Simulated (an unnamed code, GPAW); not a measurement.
# Energy-loss spectra of WO2 (model structure) at finite momentum

What would EELS show for WO2 (model structure) at finite q? The structure is a model built here, which may or may not match a known phase. The cell is first relaxed with the unnamed code.

Method: DFT, PBE, plane-wave PAW (GPAW data sets), scalar-relativistic, RPA, finite momentum transfer, in GPAW 26.7.0.

## 1. The structure

The cell holds 3 atoms: 1 W and 2 O. Its edges and angles: a = 2.562 Å, b = 2.562 Å, c = 28.879 Å, α = 90.0°, β = 90.0°, γ = 60.0°. All S replaced by O in a single layer of WS2. Vacuum lies along c. The height across the vacuum is the one that the program set for its solve, not the one typed.

## 2. Relaxation

The structure was built or cut out here, so it is relaxed before any spectrum is computed.

This step: DFT, PBE, plane-wave PAW, default files, scalar-relativistic, relaxation (unnamed code).

The input, input.yaml:

```yaml
crystal:
  lattice:
    - [2.5620548415, 0.0, 0.0]
    - [1.2810274208, 2.2188045787, 0.0]
    - [0.0, 0.0, 19.130357]
  atoms:
    - { symbol: W, position: [0.3333333333, 0.3333333333, 0.49920279] }
    - { symbol: O, position: [0.0, 0.0, 0.56637692] }
    - { symbol: O, position: [0.0, 0.0, 0.43362308] }
  periodic: [true, true, false]
kpoints:
  mp_grid: { grid: [10, 10, 1] }
scf:
  occupations: { method: fermi_dirac, width: 0.05 }
hamiltonian:
  xc: pbe
output:
  forces: true
  stress: true
  write_density: true
  write_potential: true
  elf: true
  volumetric_format: npy
relax:
  f_tol: 0.02
  max_steps: 50
  cell: {}
```

Started as:

```bash
$ dft run input.yaml --threads 1 --pin off --max-ram 4096MiB --backend cpu --events-out ev --progress --plain --runs-dir out
```

Numbers of over 12 decimals in the logs are rounded to 6 here.

Log:

```text
[...]
cell:  # Å, volume = 200.8802 Å³
    - [2.834068, -3.1932388280778745e-11, 0]
    - [1.417034, 2.454375, 0]
    - [0, 0, 28.879257]
  atoms:
    - { symbol: W, position: [0.333333, 0.333333, 0.331037] }
    - { symbol: O, position: [-2.4671622769088898e-17, -1.1307827102902979e-17, 0.373828] }
    - { symbol: O, position: [-2.4671622769088898e-17, -1.1307827102902979e-17, 0.288245] }
[key lines of the parts left out:]
SCF converged after 9 iterations
Free energy (F): -11520.520364 eV
Fermi energy:    -5.574948 eV
P = ½ c Tr σ = 0.0322 N/m
```

Wall time 55 s (1 thread of Arm Neoverse V1, shared host); peak memory 0.38 GiB.

With the open boundary the program solves in a cell lengthened to 28.9 Å along the normal; volumes below are of that cell.

The steps of the relaxation:

| step | energy less that of the first step (eV) | largest force component (eV/Å) | volume (Å³) |
| --- | --- | --- | --- |
| 1 | 0.0000 | 2.5776 | 164.17 |
| 2 | -1.3692 | 0.6048 | 180.68 |
| 3 | -1.7375 | 0.2018 | 194.12 |
| 4 | -1.7556 | 0.0575 | 197.83 |
| 5 | -1.7556 | 0.0110 | 198.31 |
| 6* | -1.8556 | 0.0277 | 198.31 |
| 7 | -1.8601 | 0.0023 | 200.55 |
| 8 | -1.8599 | 0.0033 | 200.88 |
| 9* | -1.8621 | 0.0038 | 200.88 |

Relaxation steps marked * repeat the geometry before them on a plane-wave basis chosen anew for their cell, so energy and pressure can jump there.

The run keeps the 6 symmetry operations that it works with, so distortions that break them were not tested.

```csv
cell as run,before,after,change
a (Å),2.562,2.834,+10.6 %
b (Å),2.562,2.834,+10.6 %
```

The atoms that moved most (Å, along periodic axes as changes of fractional coordinates times the final cell, across vacuum about the mean position):

```csv
atom,dx,dy,dz,length
O2,0.000,0.000,-0.039,0.039
O3,0.000,0.000,0.029,0.029
W1,0.000,0.000,0.010,0.010
```

The relaxed structure:

```cif
data_structure
_symmetry_space_group_name_H-M 'P 1'
_symmetry_Int_Tables_number 1
_cell_length_a 2.8341
_cell_length_b 2.8341
_cell_length_c 28.8793
_cell_angle_alpha 90.000
_cell_angle_beta 90.000
_cell_angle_gamma 60.000
_cell_volume 200.88
loop_
_atom_site_label
_atom_site_type_symbol
_atom_site_fract_x
_atom_site_fract_y
_atom_site_fract_z
_atom_site_occupancy
W1 W 0.33333 0.33333 0.33104 1
O2 O 0.00000 0.00000 0.37383 1
O3 O 0.00000 0.00000 0.28825 1
```

The relaxation ends with a largest force component of 0.0038 eV/Å.

## 3. Ground state

The self-consistent density comes first; it also tells whether there is a gap, which decides the occupations and the need for a Drude term.

This step: DFT, PBE, plane-wave PAW (GPAW data sets), scalar-relativistic, ground state (GPAW 26.7.0).

The cell differs from the one that the last finished run ended in (c 28.879 → 19.130 Å).

The input, gs.py:

```python
from ase import Atoms
from ase.dft.bandgap import bandgap
from gpaw import GPAW, PW, FermiDirac

atoms = Atoms(['W', 'O', 'O'],
              cell=[[2.834068025802, 0.000000000000, 0.000000000000],
                    [1.417034012901, 2.454374906398, 0.000000000000],
                    [0.000000000000, 0.000000000000, 19.130357000000]],
              scaled_positions=[[0.333333333333, 0.333333333333, 0.500000000000],
                                [1.000000000000, 1.000000000000, 0.564597980800],
                                [1.000000000000, 1.000000000000, 0.435402019200]],
              pbc=[True, True, False])
atoms.calc = GPAW(mode=PW(450), xc='PBE', kpts={'size': (9, 9, 1), 'gamma': True},
                  occupations=FermiDirac(0.05), maxiter=150, txt='gs.txt')
print('energy (eV)', atoms.get_potential_energy())
print('Fermi level (eV)', atoms.calc.get_fermi_level())
print('valence electrons', atoms.calc.get_number_of_electrons())
print('gap (eV)', bandgap(atoms.calc, output=None)[0])
print('direct gap (eV)', bandgap(atoms.calc, direct=True, output=None)[0])
atoms.calc.write('gs.gpw')
```

Started as:

```bash
$ OMP_NUM_THREADS=1 python gs.py
```

Log:

```text
__  _  _
 | _ |_)|_||  |
 |__||  | ||/\| - 26.7.0

Versions:
  Python: 3.12.14
  ASE:    3.29.0
  Numpy:  2.5.5
  Scipy:  1.18.1
  Libxc:  7.0.0

Input parameters:
  mode=PW(ecut=450.000000),
  kpts=MonkhorstPack(size=(9, 9, 1), gamma=True),
  maxiter=150,
  occupations=Occupations(name='fermi-dirac', width=0.05, fixmagmom=False),
  xc=XC(name='PBE')

Diagonalizing LCAO Hamiltonian
Converting LCAO to pw mode

[...]
|         18 |         3.466 |     0.000 |
|         19 |         3.467 |     0.000 |

Gap: 1.354 eV
Transition (v -> c):
  (s=0, k=0, n=12, [0.00, 0.00, 0.00]) -> (s=0, k=4, n=13, [0.33, -0.33, 0.00])
Direct/indirect transitions are different
Direct gap: 1.896 eV
Transition at: (s=0, k=0, n=12, [0.00, 0.00, 0.00])
vacuum-level: 3.890  # V

--- standard output ---
energy (eV) -26.008878
Fermi level (eV) -1.763051
valence electrons 26.0
gap (eV) 1.354364
direct gap (eV) 1.895607
[key lines of the parts left out:]
Converged in 14 steps
Free energy:     -26.008878
dipole moment: (4.257296, -16.036934, 0.000023)  # |e|*Ang
```

Numbers from this step:

```
energy                 : -26.01 eV
Fermi energy           : -1.763 eV
gap on the k-mesh      : 1.354 eV
direct gap on the mesh : 1.896 eV
electrons              : 26
```

There is a gap, 1.35 eV on this mesh (points off the mesh can give less).

## 4. Bands for the response

The response needs many more empty bands than the density does.

This step: DFT, PBE, plane-wave PAW (GPAW data sets), scalar-relativistic, bands at fixed density (GPAW 26.7.0).

The input, nscf.py:

```python
from ase.dft.bandgap import bandgap
from gpaw import GPAW, FermiDirac

calc = GPAW('gs.gpw').fixed_density(kpts={'size': (30, 30, 1), 'gamma': True}, nbands=48, convergence={'bands': 42},
                                    occupations=FermiDirac(0.001), txt='nscf.txt')
print('gap (eV)', bandgap(calc, output=None)[0])
print('direct gap (eV)', bandgap(calc, direct=True, output=None)[0])
print('top band over the Fermi level (eV)', min(calc.get_eigenvalues(kpt=k)[41] for k in range(len(calc.get_ibz_k_points()))) - calc.get_fermi_level())
calc.write('full.gpw', mode='all')
```

Started as:

```bash
$ OMP_NUM_THREADS=1 python nscf.py
```

Log:

```text
Diagonalizing LCAO Hamiltonian
Converting LCAO to pw mode
convergence criteria:
- Maximum integral of absolute [eigenst]ate change: 4e-08 eV^2 / valence electron
maximum number of iterations: 150

SCF iterations
|iter     |      energy | eigst |  dens |
|iter:   1||             | +3.30 |       |
|iter:   2||             | +1.87 |       |
|iter:   3||             | +0.82 |       |
[...]
|iter:  14||             | -6.70 |       |
|iter:  15||             | -7.16 |       |
|iter:  16||             | -7.64c|       |
SCF steps: 16
  __  _  _
 | _ |_)|_||  |
 |__||  | ||/\| - 26.7.0

Versions:
  Python: 3.12.14
  ASE:    3.29.0
  Numpy:  2.5.5
  Scipy:  1.18.1
  Libxc:  7.0.0

Input parameters:
  mode=PW(ecut=450.000000),
  convergence={'bands': 42},
  gpts=array([14, 14, 96]),
  kpts=MonkhorstPack(size=(30, 30, 1), gamma=True),
  maxiter=150,
  nbands=48,
  occupations=Occupations(name='fermi-dirac', width=0.001, fixmagmom=False),
  parallel={},
  xc=XC(name='PBE')

--- standard output ---
gap (eV) 1.354364
direct gap (eV) 1.895607
top band over the Fermi level (eV) 18.834082
```

## 5. Loss at finite momentum

At finite momentum transfer the loss function −Im 1/ε shows plasmons and single-particle transitions.

This step: DFT, PBE, plane-wave PAW (GPAW data sets), scalar-relativistic, RPA, finite momentum transfer (GPAW 26.7.0).

The input, eels.py:

```python
import numpy as np
from gpaw.response.df import DielectricFunction

df = DielectricFunction('full.gpw', frequencies={'type': 'nonlinear', 'domega0': 0.03, 'omega2': 8},
                        ecut=80,
                        eta=0.1,
                        nbands=42,
                        truncation='2D',
                        txt='df.txt')
for i, q_c in enumerate([[0.0000000000, 0.1000000000, 0.0000000000], [0.0000000000, 0.2666666667, 0.0000000000], [0.0000000000, 0.5000000000, 0.0000000000]]):
    df.get_eels_spectrum(xc='RPA', q_c=np.array(q_c), filename=f'eels_{i}.csv')
```

Started as:

```bash
$ OMP_NUM_THREADS=1 python eels.py
```

Log:

```text
Using integrator: PointIntegrator
NonLinearFrequencyDescriptor(from 0.000 to 105.287 eV, 545 points)
Nonperiodic BCs:  [False False  True]
Using integrator: PointIntegrator
NonLinearFrequencyDescriptor(from 0.000 to 105.287 eV, 545 points)
Nonperiodic BCs:  [False False  True]

Calculating chi0 body with:
    Ground state adapter containing:
    Number of spins: 1
    Number of kpoints: 900
    Number of irreducible kpoints: 91
    Number of completely occupied states: 13
    Number of partially occupied states: 13

    Linear response parametrization:
    q_c: [0.0, 0.1, 0.0]
    Number of frequency points: 545
    Planewave cutoff: 80.0
    Number of bands: 42
    Number of planewaves: 203
    Broadening (eta): 0.1

Integrating chi0 body.

Symmetries of q_c:
    Direct symmetries (Uq -> q): 4
    Indirect symmetries (TUq -> q): 0
In total 4 allowed symmetries.

465 groups of equivalent kpoints. 48.333333% reduction.

Integral kind: spectral function
```

Read-outs, printed or worked out from the files:

| Property | Result |
| --- | --- |
| centre of weight of the strongest loss peak in the window | 12.74 eV |

The momentum lies along (0.00, 1.00, 0.00); shown as far as the bands summed reach, 19 eV; for a sheet the height is as the program scales it. The loss function −Im 1/ε(q,E) by energy loss; read off at these points:

```csv
energy loss (eV),q = 0.26 Å⁻¹,q = 0.68 Å⁻¹,q = 1.28 Å⁻¹
0.00,0,0,0
0.50,6.0e-4,1.8e-4,8.2e-5
1.00,0.00136,3.8e-4,1.7e-4
1.50,0.00282,6.5e-4,2.8e-4
2.00,0.0160,0.00114,4.2e-4
2.50,0.0396,0.00392,7.0e-4
3.00,0.0308,0.0133,0.00287
3.50,0.0487,0.0160,0.00637
4.00,0.0558,0.0203,0.00987
4.50,0.0702,0.0267,0.0184
5.00,0.124,0.0437,0.0213
5.50,0.150,0.0627,0.0299
6.00,0.178,0.0491,0.0204
6.33,0.265,0.0633,0.0227
6.50,0.234,0.0717,0.0222
7.00,0.129,0.0559,0.0197
7.50,0.120,0.0449,0.0282
8.00,0.134,0.0486,0.0193
8.50,0.132,0.0480,0.0301
9.00,0.177,0.0670,0.0538
9.50,0.227,0.0838,0.0532
10.00,0.262,0.0925,0.0487
10.50,0.329,0.0942,0.0560
11.00,0.475,0.119,0.0623
11.50,0.625,0.153,0.0820
12.00,0.804,0.209,0.0864
12.50,1.05,0.291,0.109
13.00,1.06,0.345,0.114
13.08,1.04,0.349,0.107
13.50,0.794,0.318,0.107
14.00,0.561,0.257,0.144
14.50,0.549,0.266,0.183
14.59,0.549,0.259,0.187
15.00,0.538,0.264,0.179
15.50,0.438,0.267,0.155
16.00,0.357,0.248,0.140
16.50,0.335,0.209,0.126
17.00,0.377,0.173,0.108
17.50,0.363,0.185,0.0932
18.00,0.356,0.188,0.0933
18.50,0.358,0.188,0.0995
```

## 6. Outcome

```json
{
 "centre of weight of the strongest loss peak in the window (loss at finite momentum, q = 0.26 per Å)": "12.7 eV"
}
```

**Reading.** At q = 0.26 Å⁻¹ the loss function has distinct maxima near 6.4 eV, 12.5 eV, 13.0 eV and 17.2 eV. Heights and fine structure depend on the k-mesh and the broadening typed. Spin-orbit coupling is left out although heavy atoms are present. The window ends at 19 eV, and stronger loss can lie above it. Excitons are missing, and the PBE gap sets the onset of loss too low as a rule.

[Machine, clock and banner lines and Python warnings are left out of the logs.]

[Logs are printed without paths, hosts, clocks, repeated set-up lines and the standing remarks that a program may print on its own settings, such as how far it seeks lower states.]

[Hosts, paths, dates, database ids (printed as entryN), source tags and the programs' standing remarks are cut or masked in the printed files.]
